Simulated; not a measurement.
# The vacancy V_O (site 2) in B2O3 (Cmc2_1) at charge +1, part 2 of 2

One charge state (+1) of a vacancy in B2O3 (Cmc2_1), run in a cell of 80 host atoms with 1 O taken out.

Plane-wave PAW DFT, PBEsol and LDA; relaxation and single points of a defect supercell at fixed charge in a uniform background.

So far: Set-up; Geometry, PBEsol.

**3. Single point**

Level of this step: plane-wave PAW DFT, PBEsol; single point of a charged defect supercell on the structure relaxed with PBEsol.

This run also reports how far each state near the gap is spread, and the spin density at the nuclei.

qp1_M1.point/input.yaml

```yaml
crystal:
  checkpoint: "../qp1_M1.relax.run"
  host: checkpoint
total_charge: 1
basis:
  ecutwfc: 420
  xc_grid: 2
hamiltonian:
  xc: pbesol
kpoints:
  mp_grid: { grid: [1, 1, 1], shift: [0.25, 0.25, 0.25] }
magnetization:
  spin_polarized: true
  initial_magnetization: 1
  spin_locking: { lock_magnetization: hard }
scf:
  occupations: { method: fixed }
  max_iter: 80
output:
  forces: true
  eigenvalues: true
  charged_corrections:
    epsilon: [3.12, 2.97, 3.02]
    static_epsilon: [6.32, 6.24, 6.26]
    defect_position: [0.539439, 0.669738, 0.459207]
  eigenstates: { localisation: true }
  populations: true
  efg: {}
checkpoint:
  read: "../qp1_M1.relax.run"
  write: "../qp1_M1.point.run"
  compress: false
  write_wavefunctions: false
  write_every: 100000
```

The run is started by

```sh
> dft run input.yaml --threads 2 --pin off --max-ram 3768MiB --backend cpu --events-out ev --progress --plain --runs-dir out
```

Numbers of over 12 decimals in the logs are rounded to 6 here.

What it wrote:

```text
[...]
crystal.checkpoint: the structure is that of <dir>, a `relax` run, at its step 8: its result, under pbesol at a charge of 1 e; 79 atoms read, 0 with a starting moment; crystal.structure_sha256 for this input is
[...]
Crystal: 79 atoms, lattice volume = 598.497 Å³
Basis set: ecut = 420 eV, 11727 PW (Γ), exchange–correlation on 128×128×120 points (8 copies of the dense FFT grid, shifted against one another)
Bands: 268, of which v1, the nominal top of the filled ones, is band 189 counted from 1 (188 counted from 0)
Symmetry: 1 space group operations
[...]
k-points: 1
[...]
Stability of the state it starts from, as read at its close in the collinear treatment: not read negative (Ritz values of 1 − χ₀K, real part plus size of imaginary part, from 1.1 to 1.3, by its mixing steps under no symmetry); [...]
Starting moments: Σ|m| = 1 μB on 79 of 79 sites; this step starts from the density that it was given
[...]
SCF iter   1: F=—  HF=-31322.304906 eV  |F-HF|=—  |Δ(HF+E_count)|=         —  Δρ=7.57e-7 (↑7.57e-7 ↓6.59e-7)  dr2=6.32e-9  dr2_m=1.57e-10  M=1.000 μB ∫|m|=1.027 μB  β_m=0.30  ethr=5.30e-12  ⟨swp⟩=4.0  Hψ=1264  notcnv=0
[...]
SCF iter   2: F=-31322.304906 eV  HF=-31322.304906 eV  |F-HF|=6.33e-10  |Δ(HF+E_count)|=  7.28e-12  Δρ=4.89e-7 (↑4.89e-7 ↓4.25e-7)  dr2=2.77e-9  dr2_m=8.38e-11  M=1.000 μB ∫|m|=1.027 μB  ethr=1.68e-12  ⟨swp⟩=2.0  Hψ=861  notcnv=0
SCF 1 converged in 2 iterations: F = -31322.304906 eV  dr2 = 2.77e-9
[...]
SCF converged after 2 iterations
[...]
Magnetization: 1.0000 μB (189.0000 up, 188.0000 down)
Absolute magnetization: 1.0288 μB (∫|ρ↑−ρ↓|, with the PAW one-centre terms)
[...]
Per-site moments (μB) at R_I (Å): [(-1.2651516404138313e-5, 0.568352), (2.359808803420212e-5, 0.570371), (4.916056347785579e-5, 0.568247), [... 76 left out ...]
Free energy (F): -31322.304906 eV
[...]
Internal energy: -31322.304906 eV  (E = F + TS)
E sigma→0 (E₀):  -31322.304906 eV
Fermi energy:    8.163646 (↑ 8.163646, ↓ 5.579740) eV
[...]
--- Forces (eV/Å), atoms counted from 1 ---
  atom   1  B     -0.00095497     0.00036478     0.00000670
  atom   2  B     -0.00050849     0.00027596    -0.00075762
  [... 22 atoms left out ...]
  atom  25  O      0.00104719    -0.00130478     0.00299404
  [... 3 atoms left out ...]
  atom  29  O      0.00030880     0.00231190    -0.00313405
  [... 2 atoms left out ...]
  atom  32  B     -0.00691043    -0.00395291    -0.00232887
  [... 16 atoms left out ...]
  atom  49  O      0.00059579     0.00142436    -0.00186037
  [... 6 atoms left out ...]
  atom  56  O      0.00136653    -0.00199938    -0.00139987
  [... 4 atoms left out ...]
  atom  61  B     -0.00067215    -0.00043599    -0.00354061
  [... 7 atoms left out ...]
  atom  69  O      0.00063794    -0.00018475     0.00321140
  [... 2 atoms left out ...]
  atom  72  B     -0.00381583     0.00307514     0.00154323
  [... 2 atoms left out ...]
  atom  75  O      0.00731050     0.00143053     0.00191024
  [... 3 atoms left out ...]
  atom  79  O     -0.00137093    -0.00061506    -0.00003305
  max |Σ_I F_I| component: 9.95e-5 eV/Å
--- PAW observables at the nuclei: V_zz in 10²¹ V/m², potentials from the cell's mean, atoms counted from 1 ---
  [... 48 lines on atoms farther from the defect left out ...]
  atom  25  O  V_zz =   +10.832651   η = 0.3170   by run symmetry: allowed
            electrostatic potential = -621.184042 V   contact ρ = 2139.635921 e/Å³   contact ρ_s (e/Å³): all electrons +0.137188, valence +0.223117
  [... 6 lines on atoms farther from the defect left out ...]
  atom  29  O  V_zz =   -11.699280   η = 0.0762   by run symmetry: allowed
[...]
atom  32  B  V_zz =    +1.833629   η = 0.6954   by run symmetry: allowed
[...]
atom  49  O  V_zz =   -13.580888   η = 0.1277   by run symmetry: allowed
[...]
atom  56  O  V_zz =   +10.468126   η = 0.4240   by run symmetry: allowed
[...]
atom  61  B  V_zz =    -1.066805   η = 0.5627   by run symmetry: allowed
[...]
atom  69  O  V_zz =   -14.286543   η = 0.0126   by run symmetry: allowed
[...]
atom  72  B  V_zz =    +1.694066   η = 0.6688   by run symmetry: allowed
[...]
atom  75  O  V_zz =   +11.310098   η = 0.5953   by run symmetry: allowed
[...]
atom  79  O  V_zz =   -12.759666   η = 0.0944   by run symmetry: allowed
[...]
F Makov-Payne    = n/a  (the rows are of the electrons' constant alone; dft place-levels tells what screens the charge)
[...]
--- Band table (eV) ---
[...]
--- Löwdin populations: 79 sites ---
  site symbol       q [e]    m [muB]
     0      B      2.3999     0.0000
     1      B      2.4003     0.0004
  [... 22 atoms left out ...]
    24      O      6.3427     0.0523
  [... 3 atoms left out ...]
    28      O      6.2682     0.0279
  [... 2 atoms left out ...]
    31      B      2.4416     0.2025
  [... 16 atoms left out ...]
    48      O      6.2903     0.0085
  [... 6 atoms left out ...]
    55      O      6.3335     0.0436
  [... 4 atoms left out ...]
    60      B      2.5199     0.3346
  [... 7 atoms left out ...]
    68      O      6.2896     0.0090
  [... 2 atoms left out ...]
    71      B      2.4377     0.1576
  [... 2 atoms left out ...]
    74      O      6.3612     0.0298
  [... 3 atoms left out ...]
    78      O      6.2833     0.0140
  spilling = 0.007336 (of n_electrons = 377.000000)
```

Elapsed: 34 s, on 2 threads of Arm Neoverse V2, shared host; peak memory 1.7 GiB; 67 s of CPU time.

From eigenstates.tsv, first k-point; energies on the run's zero. The participation number counts the atoms that a state is spread over, of 79; bands count from 0.

| spin | band | energy (eV) | occupation | participation | largest share on | share |
| --- | --- | --- | --- | --- | --- | --- |
| down | 182 | 5.365 | 1.00 | 27.1 | O5 | 0.11 |
| down | 183 | 5.401 | 1.00 | 30.2 | O36 | 0.08 |
| down | 184 | 5.451 | 1.00 | 29.1 | O26 | 0.08 |
| down | 185 | 5.471 | 1.00 | 21.1 | O46 | 0.12 |
| down | 186 | 5.505 | 1.00 | 23.7 | O66 | 0.10 |
| down | 187 | 5.580 | 1.00 | 33.7 | O45 | 0.06 |
| down | 188 | 9.349 | 0.00 | 8.0 | B61 | 0.24 |
| down | 189 | 12.351 | 0.00 | 5.6 | B32 | 0.37 |
| down | 190 | 12.499 | 0.00 | 6.3 | B61 | 0.29 |
| down | 191 | 14.312 | 0.00 | 51.5 | B72 | 0.05 |
| down | 192 | 14.463 | 0.00 | 54.8 | B70 | 0.04 |
| up | 183 | 5.395 | 1.00 | 29.6 | O36 | 0.08 |
| up | 184 | 5.448 | 1.00 | 28.8 | O26 | 0.08 |
| up | 185 | 5.468 | 1.00 | 20.9 | O46 | 0.12 |
| up | 186 | 5.503 | 1.00 | 23.5 | O66 | 0.10 |
| up | 187 | 5.576 | 1.00 | 33.2 | O45 | 0.06 |
| up | 188 | 8.164 | 1.00 | 8.2 | B61 | 0.25 |
| up | 189 | 11.582 | 0.00 | 5.0 | B32 | 0.35 |
| up | 190 | 11.826 | 0.00 | 4.8 | B72 | 0.43 |
| up | 191 | 14.266 | 0.00 | 45.9 | B72 | 0.06 |
| up | 192 | 14.412 | 0.00 | 52.4 | B44 | 0.04 |
| up | 193 | 14.595 | 0.00 | 60.6 | B70 | 0.04 |

Under PBEsol at one point at (¼, ¼, ¼), the highest filled state is spin up, spread over 8 of 79 atoms, and the lowest empty one, 1.19 eV above it, is spin down, spread over 8 of 79 atoms.

Valence electrons by atom (Löwdin), nearest atoms first, with the excess over far atoms of the same element, which can also hold differences between inequivalent host sites (the log counts sites from 0):

| atom | distance from the centre (Å) | electrons | excess |
| --- | --- | --- | --- |
| B61 | 1.60 | 2.520 | 0.121 |
| B32 | 1.71 | 2.442 | 0.042 |
| B72 | 1.73 | 2.438 | 0.038 |
| O25 | 2.35 | 6.343 | 0.017 |
| O75 | 2.36 | 6.361 | 0.035 |
| O56 | 2.36 | 6.334 | 0.007 |
| O29 | 2.37 | 6.268 | -0.058 |
| O79 | 2.37 | 6.283 | -0.043 |

The largest moments in the atoms' spheres: B61 0.05, O25 0.03, O56 0.03, B32 0.03, O29 0.02, O75 0.02 μB.

Contact couplings A = (2/3) μ0 ge μB gN μN ρs / (2S h), for each element's most abundant magnetic isotope:

| atom | isotope | distance from the centre (Å) | contact spin density (e/Å³) | A (MHz) |
| --- | --- | --- | --- | --- |
| B61 | 11B | 1.60 | 0.540 | 114.8 |
| O75 | 17O | 2.36 | 0.520 | -46.7 |
| B32 | 11B | 1.71 | 0.196 | 41.8 |
| O69 | 17O | 2.40 | 0.247 | -22.2 |
| B72 | 11B | 1.73 | 0.0985 | 20.9 |
| O27 | 17O | 2.44 | 0.219 | -19.7 |
| O49 | 17O | 2.39 | 0.172 | -15.5 |
| O56 | 17O | 2.36 | 0.172 | -15.5 |
| B53 | 11B | 3.77 | 0.0679 | 14.4 |
| O29 | 17O | 2.37 | 0.147 | -13.2 |

**4. Single point, LDA**

LDA on the same structure is run to see how far the result rests on the functional, though not on the errors that semilocal functionals share.

qp1_M1.lda/input.yaml

```yaml
crystal:
  checkpoint: "../qp1_M1.relax.run"
  host: checkpoint
total_charge: 1
basis:
  ecutwfc: 420
  xc_grid: 2
hamiltonian:
  xc: lda
kpoints:
  mp_grid: { grid: [1, 1, 1], shift: [0.25, 0.25, 0.25] }
magnetization:
  spin_polarized: true
  initial_magnetization: 1
  spin_locking: { lock_magnetization: hard }
scf:
  occupations: { method: fermi_dirac, width: 0.01 }
  max_iter: 80
output:
  forces: true
  eigenvalues: true
  charged_corrections:
    epsilon: [3.12, 2.97, 3.02]
    static_epsilon: [6.32, 6.24, 6.26]
    defect_position: [0.539439, 0.669738, 0.459207]
checkpoint:
  write: "../qp1_M1.lda.run"
  compress: false
  write_wavefunctions: false
  write_every: 100000
```

What it wrote:

```text
[...]
Crystal: 79 atoms, lattice volume = 598.497 Å³
Basis set: ecut = 420 eV, 11727 PW (Γ), exchange–correlation on 128×128×120 points (8 copies of the dense FFT grid, shifted against one another)
Bands: 268, of which v1, the nominal top of the filled ones, is band 189 counted from 1 (188 counted from 0)
Symmetry: 1 space group operations
[...]
k-points: 1
[...]
Starting moments: Σ|m| = 1 μB on 79 of 79 sites
[...]
SCF iter   1: F=—  HF=-30998.574783 eV  |F-HF|=—  |Δ(HF+E_count)|=         —  Δρ=6.65e-2 (↑6.53e-2 ↓6.65e-2)  dr2=7.85e1  dr2_m=1.18e-1  M=1.000 μB ∫|m|=1.017 μB  β_m=0.30  ethr=3.10e-3  ⟨swp⟩=6.0  Hψ=2076  notcnv=0  defer=84
[...]
--- Forces (eV/Å), atoms counted from 1 ---
  atom   1  B     -0.02845741     0.03001382    -0.01801593
  atom   2  B      0.02889503    -0.02841431    -0.01967067
  [... 22 atoms left out ...]
  atom  25  O      0.03639818    -0.24436718     0.05773992
  [... 3 atoms left out ...]
  atom  29  O      0.01777185    -0.05787568    -0.00627332
  [... 2 atoms left out ...]
  atom  32  B      0.09260535     0.04698486     0.02137591
  [... 16 atoms left out ...]
  atom  49  O     -0.09237948    -0.06917484    -0.01780488
  [... 6 atoms left out ...]
  atom  56  O      0.02383825     0.14296096     0.17859776
  [... 4 atoms left out ...]
  atom  61  B     -0.08075098     0.04153854    -0.20465493
  [... 7 atoms left out ...]
  atom  69  O      0.04974499     0.08601583    -0.04464791
  [... 2 atoms left out ...]
  atom  72  B     -0.05680641    -0.10882492     0.01164551
  [... 2 atoms left out ...]
  atom  75  O      0.00218436     0.29302447     0.16579496
  [... 3 atoms left out ...]
  atom  79  O      0.01673657     0.01019812    -0.05912211
  max |Σ_I F_I| component: 1.93e-5 eV/Å
[...]
--- Band table (eV) ---
[...]
[key lines of the parts left out:]
SCF converged after 10 iterations
Magnetization: 1.0000 μB (189.0000 up, 188.0000 down)
Free energy (F): -30971.937706 eV
Fermi energy:    8.463361 (↑ 9.711070, ↓ 7.113395) eV
```

Elapsed: 41 s, on 2 threads; peak memory 1.8 GiB.

Under LDA at one point at (¼, ¼, ¼) the largest force component on this structure is 0.29 eV/Å, so it isn't at rest in these settings. Filled and empty levels lie 0.82 eV apart, against 1.19 eV under PBEsol at the same k-points.

The largest moments in the atoms' spheres: B61 0.05, O25 0.04, O56 0.03, B32 0.03, O29 0.02, O75 0.02 μB.

From the caveats of place-levels on the PBEsol run of this state at one point at (¼, ¼, ¼), each cut to its opening words:

- charge +1 (1 μB): how wide its charge is, is not read beside other atoms or cores, and a band state would take no correction
- charge +1 (1 μB): its displacements don't fall off away from the defect: farther atoms stand 0.01 Å off the host's places

**5. Results**

* charge: +1
* total moment: 1.00 μB, locked in the input
* energy gained in the first finished relaxation of this state as set up: 4.48 eV, from the randomly displaced start
* largest displacement from the ideal sites (PBEsol): 0.22 Å
* atoms nearest to the centre (PBEsol): B 1.60, B 1.71, B 1.73, O 2.35, O 2.36, O 2.36, O 2.37, O 2.37, O 2.39, O 2.40, O 2.42 Å
* highest filled state at the first k-point: spin up, spread over 8 of 79 atoms
* lowest empty state at the first k-point: 1.19 eV above it, spin down, spread over 8 of 79 atoms
* largest contact hyperfine coupling: 115 MHz (11B, B61)

In words: At charge +1 the cell relaxes by 4.48 eV from its start (a figure that depends in part on that start) in its first finished relaxation; after the last one (PBEsol) atoms stand up to 0.22 Å from the ideal sites; at the first k-point the highest filled state is spread over 8 of 79 atoms and the lowest empty one lies 1.19 eV above it. place-levels (PBEsol) holds charge +1 at 1 μB, and puts (+2/+1) at 2.67 eV (no change of the lowest state) and (+1/0) at 2.02 eV (no change of the lowest state) above the valence top, with a gap of 8.41 eV. The energy fell by 4.483 eV from the randomly displaced start; against the sites as typed, B72 ends farthest off, by 0.22 Å, once the mean shift is taken out. What this leaves open: one k-point off the zone centre stands for the whole zone; the images are only 8.3 Å apart; PBEsol makes the gap too small and tends to spread out bound carriers.

[Logs are printed without paths, hosts, clocks, repeated set-up lines and the standing remarks that a program may print on its own settings, such as how far it seeks lower states.]

[Hosts, paths, dates, database ids (printed as entryN), source tags and the programs' standing remarks are cut or masked in the printed files.]

[A defect's name tells the site on which it was built; relaxed atoms can leave that site.]

[For some hosts the program warned that the k-mesh of the response run may be too coarse for force constants and the static dielectric constant; such warnings are not shown here.]
